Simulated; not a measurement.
# The substitutional impurity Sc_Ga in GaN (F-43m) at charge −1, part 2 of 2

Aim: the structure, spin and electronic states of Sc_Ga in GaN (F-43m) with charge −1. The model is a cell of 54 host atoms with 1 Ga taken out and 1 Sc put in.

Plane-wave PAW DFT, r2SCAN; relaxation and single points of a defect supercell at fixed charge in a uniform background.

So far: The starting structure; Relaxing the atoms, r2SCAN.

## (3) Levels and charges at this geometry

Level of this step: plane-wave PAW DFT, r2SCAN; single point of a charged defect supercell on the structure relaxed with r2SCAN; PAW set soft_1.

This run also reports how far each state near the gap is spread, and the spin density at the nuclei.

The input, qm1_M1.point/input.yaml:

```yaml
crystal:
  checkpoint: "../qm1_M1.relax.run"
  host: checkpoint
total_charge: -1
basis:
  ecutwfc: 500
  xc_grid: 2
hamiltonian:
  xc: r2scan
  pseudopotentials: { kind: paw, paw: { folder: soft_1 } }
kpoints:
  mp_grid: { grid: [2, 2, 2], shift: [0.5, 0.5, 0.5] }
magnetization:
  spin_polarized: true
  initial_magnetization: 1
  spin_locking: { lock_magnetization: hard }
scf:
  occupations: { method: fixed }
  max_iter: 100
output:
  forces: true
  eigenvalues: true
  charged_corrections:
    epsilon: 6.0
    static_epsilon: 10.56
    defect_position: [0.333333, 0.666667, 0.666667]
  eigenstates: { localisation: true }
  populations: true
  efg: {}
  band_densities: [{ bands: [v1, v1] }, { bands: [c1, c1] }]
  write_density: true
  write_potential: true
  volumetric_format: npy
checkpoint:
  read: "../qm1_M1.relax.run"
  write: "../qm1_M1.point.run"
  compress: false
  write_wavefunctions: false
  write_every: 100000
```

On the command line:

```sh
dft run input.yaml --threads 4 --pin off --max-ram 7536MiB --backend cpu --events-out ev --progress --plain --runs-dir out
```

Numbers of over 12 decimals in the logs are rounded to 6 here.

What it wrote:

```text
[...]
Warning: at least one further symmetry operation maps every atom of the structure, as the run holds it, onto an atom to within 3.18e-5 (fractional), and is not used: no operation is sought that the atoms, as the run holds them, miss by more than 2.00e-5, [...]
[...]
crystal.checkpoint: the structure is that of <dir>, a `relax` run, at its step 7: its result, under r2scan at a charge of -1 e; 54 atoms read, 1 with a starting moment; crystal.structure_sha256 for this input is
[...]
Crystal: 54 atoms, lattice volume = 614.353 Å³
Basis set: ecut = 500 eV, 15593 PW (Γ), exchange–correlation on 144×144×144 points (8 copies of the dense FFT grid, shifted against one another)
Bands: 297, of which v1, the nominal top of the filled ones, is band 243 counted from 1 (242 counted from 0)
Symmetry: 1 space group operations
[...]
k-points: 4 of 8 (time reversal used)
[...]
Stability of the state it starts from, as read at its close in the collinear treatment: not read, because the mixer in use, unlike msr1, does not test its closes by its own steps (another_mixer); its run was given moments
Starting moments: Σ|m| = 1 μB on 1 of 54 sites; this step starts from the density that it was given
[...]
SCF iter   1: F=—  HF=-111101.129644 eV  |F-HF|=—  |Δ(HF+E_count)|=         —  Δρ=8.88e-7 (↑8.88e-7 ↓8.86e-7)  dr2=1.64e-8  dr2_τ=1.07e-10  dr2_m=7.06e-12  M=1.000 μB ∫|m|=1.076 μB  β_m=1.20  ethr=1.07e-11  ⟨swp⟩=3.0  Hψ=5858  notcnv=0
[...]
SCF iter   2: F=-111101.129645 eV  HF=-111101.129645 eV  |F-HF|=6.40e-9  |Δ(HF+E_count)|=   4.79e-9  Δρ=6.95e-7 (↑6.95e-7 ↓6.92e-7)  dr2=1.01e-8  dr2_τ=5.85e-11  dr2_m=2.96e-13  M=1.000 μB ∫|m|=1.076 μB  ethr=3.39e-12  ⟨swp⟩=5.0  Hψ=10020  notcnv=0
SCF 1 converged in 2 iterations: F = -111101.129645 eV  dr2 = 1.01e-8
[...]
this state was not tested for a lower state beside it, because the mixer in use, unlike msr1, does not test its closes by its own steps (another_mixer; see scf.mixing.algorithm and scf.lower_state_search)
SCF converged after 2 iterations
Magnetization: 1.0000 μB (243.0000 up, 242.0000 down)
Absolute magnetization: 1.0331 μB (∫|ρ↑−ρ↓|, with the PAW one-centre terms)
[...]
Per-site moments (μB) at R_I (Å): [(0.00277499, 0.803259), (0.018192, 0.803493), (0.00274226, 0.803411), [... 51 left out ...]
Free energy (F): -111101.129645 eV
[...]
Internal energy: -111101.129645 eV  (E = F + TS)
E sigma→0 (E₀):  -111101.129645 eV
Fermi energy:    12.890900 (↑ 13.354545, ↓ 9.427951) eV
[...]
--- Forces (eV/Å), atoms counted from 1 ---
  atom   1  Ga    -0.00225227     0.00066606     0.00069871
  atom   2  N     -0.00025409    -0.00015663    -0.00019277
  [... 15 atoms left out ...]
  atom  18  N     -0.00125646     0.00034052    -0.00053230
  [... 6 atoms left out ...]
  atom  25  Ga     0.00232199    -0.00004360     0.00123615
  [... 3 atoms left out ...]
  atom  29  Ga    -0.00270697     0.00308386    -0.00330838
  atom  30  N     -0.00036654    -0.00143872    -0.00113103
  [... 3 atoms left out ...]
  atom  34  N     -0.00059126    -0.00031567    -0.00084170
  atom  35  Sc     0.00461732     0.00547693     0.00531045
  atom  36  N      0.00086129     0.00023145     0.00072369
  [... 10 atoms left out ...]
  atom  47  Ga     0.00035673     0.00077289     0.00132868
  [... 3 atoms left out ...]
  atom  51  Ga    -0.00051521     0.00124397     0.00113971
  [... 1 atom left out ...]
  atom  53  Ga     0.00013721    -0.00491177    -0.00427843
  [... 1 atom left out ...]
  max |Σ_I F_I| component: 2.92e-3 eV/Å
--- PAW observables at the nuclei: V_zz in 10²¹ V/m², potentials from the cell's mean, atoms counted from 1 ---
  [... 34 lines on atoms farther from the defect left out ...]
  atom  18  N  V_zz =    -4.392546   η = 0.0177   by run symmetry: allowed
            electrostatic potential = -518.499160 V   contact ρ = 1412.738891 e/Å³   contact ρ_s (e/Å³): all electrons +0.392200, valence +0.382245
  [... 12 lines on atoms farther from the defect left out ...]
  atom  25  Ga V_zz =    -1.043210   η = 0.7182   by run symmetry: allowed
[...]
atom  29  Ga V_zz =    -1.025117   η = 0.6227   by run symmetry: allowed
[...]
atom  30  N  V_zz =    -4.391243   η = 0.0176   by run symmetry: allowed
[...]
atom  34  N  V_zz =    -4.391842   η = 0.0178   by run symmetry: allowed
[...]
atom  35  Sc V_zz =    +0.092404   η = 0.0795   by run symmetry: allowed
[...]
atom  36  N  V_zz =    -4.352769   η = 0.0001   by run symmetry: allowed
[...]
atom  47  Ga V_zz =    -1.039812   η = 0.7209   by run symmetry: allowed
[...]
atom  51  Ga V_zz =    -1.037373   η = 0.7225   by run symmetry: allowed
[...]
atom  53  Ga V_zz =    -0.929927   η = 0.6980   by run symmetry: allowed
[...]
--- Charged-cell corrections in eV (Makov–Payne, q = -1.000 e, ε = 6.000 of the electrons, 10.560 with the ions) ---
[...]
E_corr1          = +0.407697  (monopole, q²α_M/2εL)
  F Makov-Payne    = n/a  (the rows are of the electrons' constant alone; dft place-levels tells what screens the charge)
[...]
--- Band table (eV; the first three rows and the last of 8) ---
[...]
[... further k-points left out ...]
--- Löwdin populations: 54 sites ---
  site symbol       q [e]    m [muB]
     0     Ga     12.1878     0.0123
     1      N      5.8170     0.0208
  [... 15 atoms left out ...]
    17      N      5.8213     0.0096
  [... 6 atoms left out ...]
    24     Ga     12.2048     0.0155
  [... 3 atoms left out ...]
    28     Ga     12.2032     0.0129
    29      N      5.8213     0.0096
  [... 3 atoms left out ...]
    33      N      5.8212     0.0096
    34     Sc      9.9403     0.0359
    35      N      5.8212     0.0097
  [... 10 atoms left out ...]
    46     Ga     12.2048     0.0155
  [... 3 atoms left out ...]
    50     Ga     12.2048     0.0155
  [... 1 atom left out ...]
    52     Ga     12.2050     0.0157
  [... 1 atom left out ...]
  spilling = 0.001742 (of n_electrons = 485.000000)
--- Band densities, each state counted as filled ---
  window                                       electrons  max residual (eV)  cut levels
  bands: [v1, v1]                    1.000000 + 1.000000             9.6e-6           0
  bands: [c1, c1]                    1.000000 + 1.000000             1.4e-5           0
```

Wall time 1.9 min (4 threads of Arm Neoverse V2, shared host); peak memory 4.8 GiB.

From eigenstates.tsv, first k-point; energies on the run's zero. The participation number counts the atoms that a state is spread over, of 54; bands count from 0.

| spin | band | energy (eV) | occupation | participation | largest share on | share |
| --- | --- | --- | --- | --- | --- | --- |
| down | 236 | 8.793 | 1.00 | 26.0 | N18 | 0.09 |
| down | 237 | 8.814 | 1.00 | 20.6 | N36 | 0.15 |
| down | 238 | 9.015 | 1.00 | 34.1 | N30 | 0.04 |
| down | 239 | 9.015 | 1.00 | 34.1 | N18 | 0.05 |
| down | 240 | 9.428 | 1.00 | 33.8 | N2 | 0.04 |
| down | 241 | 9.428 | 1.00 | 33.8 | N40 | 0.04 |
| down | 242 | 12.427 | 0.00 | 52.8 | N10 | 0.02 |
| down | 243 | 13.918 | 0.00 | 27.6 | Sc35 | 0.14 |
| down | 244 | 14.004 | 0.00 | 20.1 | Sc35 | 0.19 |
| down | 245 | 14.004 | 0.00 | 20.1 | Sc35 | 0.19 |
| down | 246 | 14.232 | 0.00 | 51.2 | N10 | 0.03 |
| up | 237 | 8.782 | 1.00 | 19.2 | N36 | 0.16 |
| up | 238 | 8.981 | 1.00 | 33.9 | N34 | 0.05 |
| up | 239 | 8.981 | 1.00 | 33.8 | N18 | 0.05 |
| up | 240 | 9.390 | 1.00 | 33.9 | N2 | 0.04 |
| up | 241 | 9.390 | 1.00 | 33.9 | N40 | 0.04 |
| up | 242 | 12.353 | 1.00 | 52.8 | N10 | 0.02 |
| up | 243 | 13.862 | 0.00 | 29.2 | Sc35 | 0.13 |
| up | 244 | 13.948 | 0.00 | 22.3 | Sc35 | 0.17 |
| up | 245 | 13.949 | 0.00 | 22.3 | Sc35 | 0.17 |
| up | 246 | 14.168 | 0.00 | 51.1 | N10 | 0.03 |
| up | 247 | 14.344 | 0.00 | 4.8 | Sc35 | 0.44 |

Valence electrons by atom (Löwdin), nearest atoms first, with the excess over far atoms of the same element, which can also hold differences between inequivalent host sites (the log counts sites from 0):

| atom | distance from the centre (Å) | electrons | excess |
| --- | --- | --- | --- |
| Sc35 | 0.00 | 9.940 | - |
| N30 | 2.04 | 5.821 | 0.002 |
| N36 | 2.04 | 5.821 | 0.002 |
| N34 | 2.04 | 5.821 | 0.002 |
| N18 | 2.05 | 5.821 | 0.002 |
| Ga47 | 3.20 | 12.205 | 0.017 |
| Ga29 | 3.20 | 12.203 | 0.015 |
| Ga53 | 3.20 | 12.205 | 0.017 |

The atoms' spheres hold 0.55 of the 1 μB, none over 0.03 μB.

Isotropic hyperfine couplings from the contact spin densities (Fermi contact term with core polarisation, no dipolar part), the largest:

| atom | isotope | distance from the centre (Å) | contact spin density (e/Å³) | A (MHz) |
| --- | --- | --- | --- | --- |
| Ga37 | 69Ga | 5.51 | 1.01 | 160.8 |
| Ga19 | 69Ga | 5.51 | 0.916 | 146.0 |
| Ga41 | 69Ga | 5.51 | 0.916 | 146.0 |
| Ga39 | 69Ga | 4.50 | 0.916 | 146.0 |
| Ga49 | 69Ga | 5.51 | 0.916 | 146.0 |
| Ga43 | 69Ga | 4.50 | 0.916 | 146.0 |
| Ga1 | 69Ga | 4.50 | 0.915 | 145.9 |
| Ga45 | 69Ga | 4.50 | 0.896 | 142.9 |
| Ga3 | 69Ga | 4.50 | 0.896 | 142.9 |
| Ga7 | 69Ga | 4.50 | 0.896 | 142.9 |

Spin density in the ac plane at fractional y = 0.667, through the centre, with atoms of Ga and Sc within 0.45 Å of it.

Ten even steps from '_' (-0.94 × 1e-2 e/Å³) to '@' (1.04 × 1e-2 e/Å³), each cell a mean:
```
::==++++++++++++++::==++++++++++++++::==**++++++++++==
++++++++++++++++++++++++++++++++++++++++++++++++++++++
====++++++++++++++++======++++++++++======++++++++++++
======++++++++++++++++======++++++++==++++++==++++++++
====++++++++++**++++++++++====++++++==++****++==++++++
++==++++++++++****++++==++++====++++++==++##**==++++++
==========++**##%%##++++++++====++==++++==++++====++==
..==++====++**%%@@@@##**++++++++++::__==++++++++++++::
::==++++++++++++##@@%%##**++++++++++::==++**++++++**==
++++++++++++++++++####****++++++++++++++++**********++
========++++++++++++++++++++++++++++======++++****++++
====++++==++++++++++++++++++++++++++==++++====++**++++
==++****++==++++++====++++++++++++++==++****++==++**++
++==++##**====++++++==++++++==++++++++==++**++==++****
++++==++++====++==++============++==++++==++++====++==
__==++======++++::..==++========++::__==++++====++++..
::==++++++++++++==::==++++++++++++==::==****++++++**==
++++++************++++++++++++++++++++++**************
++====++++******++++====++++++++++++====++++********++
====++====++****++++==++====++++++++====++==++++****++
==++****++==++**++++++****++==++++++==++****++++******
++==++****==++****++==++##**==++++**++==++**++==++****
++++==++++====++==++++==++++====++==++++==++++==++++==
__==++========++::__==++======++++..__==++======++++::
```
Columns run along a (9.5 Å), rows up along c (9.5 Å). Atoms in or near the plane, at fractional coordinates: Ga at (0.00, 0.00), Ga at (0.00, 0.33), Ga at (0.00, 0.67), Ga at (0.33, 0.00), Ga at (0.33, 0.33), Sc at (0.33, 0.67), Ga at (0.67, 0.00), Ga at (0.67, 0.33), Ga at (0.67, 0.67).

Valence density in the ac plane at fractional y = 0.667, through the centre, with atoms of Ga and Sc within 0.45 Å of it. It is the smooth field of the valence electrons, not physical close to the nuclei.

Ten steps, logarithmic in the rise over the least value, from '0' (0 e/Å³) to '9' (36 e/Å³), each cell a mean:
```
873100025873100026973100026
332100001332100001342100001
111100000111100000111100000
122100000112110000112110000
122210000112221000122221000
112221123212221122112221122
521211246531121246522221246
962111256653111148962111159
873100035664100025873100026
332100002443100001342100001
111100000111100000111100000
112110000111100000112110000
122221000112211000122221000
112221112112221112112221122
521221246522221246521221246
962111159962111149962111159
973100026973100026973100026
342100001442100001342100001
111100000111100000111100000
112110000112110000112110000
122221000122221000122221000
112221122112221122112221122
521221247522221246521221247
962111149962111159962111159
```
Columns run along a (9.5 Å), rows up along c (9.5 Å). Atoms in or near the plane, at fractional coordinates: Ga at (0.00, 0.00), Ga at (0.00, 0.33), Ga at (0.00, 0.67), Ga at (0.33, 0.00), Ga at (0.33, 0.33), Sc at (0.33, 0.67), Ga at (0.67, 0.00), Ga at (0.67, 0.33), Ga at (0.67, 0.67).

Electrostatic potential energy in the ac plane at fractional y = 0.667, through the centre, with atoms of Ga and Sc within 0.45 Å of it. With pseudopotentials it is smooth inside the atoms' cores, unlike the true potential.

Values in eV, 13 rows by 16 columns, each cell a mean:
```
31  7  9 11  6 27 19  4 12  6 20 29  3 11  9 12
 6  5 10 11 11  8  5  8 12 12  9  5  6 11 12 11
 9  3  9  8  3  7  8  3 10  6  7  9  1  9  7  6
17  6  9  2 -6 -6  0  8  8  7 30 11  6  8  3 28
43  8  9  8 -4 -6 -6  4 11  5 34 37  4 11  6 24
 7  3  9 11  8  0 -3  4 11 11  6  7  4 11 12  7
11  5  9 11  9 10  9  9 11  9 10  9  5 11 10  9
 8  4  4  5  9 11  6  3  8  4 13  6  3  7  3 14
44  7 10  7 19 48 17  8 10  7 44 33  5 11  5 34
17  5  8 12  6 15 12  5 12  9 10 18  3 11 11  6
 9  6 11 12 11 10  6  9 12 11 11  8  7 11 11 11
 7  3  4  6  5  6  5  0  8  4  6  7  0  7  4  6
33  5 10  6 23 42 11  8  9  9 43 21  6 10  4 38
```
Columns run along a (9.5 Å; values clipped at the 3rd and 97th percentile), rows up along c (9.5 Å). Atoms in or near the plane, at fractional coordinates: Ga at (0.00, 0.00), Ga at (0.00, 0.33), Ga at (0.00, 0.67), Ga at (0.33, 0.00), Ga at (0.33, 0.33), Sc at (0.33, 0.67), Ga at (0.67, 0.00), Ga at (0.67, 0.33), Ga at (0.67, 0.67).

From the caveats of place-levels on the r2SCAN run of this state at a 2×2×2 shifted mesh, each cut to its opening words:

- charge −1 (1 μB): it parts from the run at its places by a charge that spreads by about 3.3 Å along one vector (1.3 Å or more is wide), by its potential at epsilon 6, taken for [...]
- charge −1 (1 μB): a band-filling correction moves a carrier to the host's band edge, which changes its energy by -1.523 eV
- charge −1 (1 μB): flagged: stability check not made

## (4) What came out

```yaml
charge: −1
total_moment: 1.00 μB, locked in the input
energy_gained_in_the_first_finished_relaxation_of_this_state_as_set_up: 1.73 eV, from the randomly displaced start
largest_displacement_from_the_ideal_sites: 0.10 Å
neighbours_of_sc35: N 2.04, N 2.04, N 2.04, N 2.04, Ga 3.20, Ga 3.20, Ga 3.20, Ga 3.20, Ga 3.20, Ga 3.20, Ga 3.20, Ga 3.20, Ga 3.20, Ga 3.20 Å
move_of_sc35_off_its_site: 0.00 Å
states_at_the_filling_edge: highest filled above lowest empty
```

At charge −1 the cell relaxes by 1.73 eV from its start (a figure that depends in part on that start) in its first finished relaxation; after the last one (r2SCAN) atoms stand up to 0.10 Å from the ideal sites. place-levels (r2SCAN) holds charge −1 at 1 μB, and puts (0/−1) at 2.20 eV (with band filling) above the valence top, with a gap of 2.17 eV. The energy fell by 1.728 eV from the randomly displaced start; against the sites as typed, N18 ends farthest off, by 0.10 Å, once the mean shift is taken out. Against a neutral run at the same places, place-levels reads the difference in charge as wide (3.34 Å where it is widest against the cell, wide from 1.35 Å); the carrier so read can be that of either run. Under r2SCAN at a 2×2×2 shifted mesh, the highest filled level lies above the lowest empty one, over k-points or spin channels, which fixed occupations don't describe. Under r2SCAN at a 2×2×2 shifted mesh, the place-levels run that reads this state adds a band-filling term of -1.52 eV, which it does where it finds carriers beyond a band edge of the host. Under r2SCAN the spin or a carrier reads as spread out; as far as it is, those hyperfine couplings shrink as the cell grows and aren't those of a centre alone. Limits: r2SCAN makes the gap too small and tends to spread out bound carriers.

[Logs are printed without paths, hosts, clocks, repeated set-up lines and the standing remarks that a program may print on its own settings, such as how far it seeks lower states.]

[Hosts, paths, dates, database ids (printed as entryN), source tags and the programs' standing remarks are cut or masked in the printed files.]

[A defect's name tells the site on which it was built; relaxed atoms can leave that site.]

[For some hosts the program warned that the k-mesh of the response run may be too coarse for force constants and the static dielectric constant; such warnings are not shown here.]
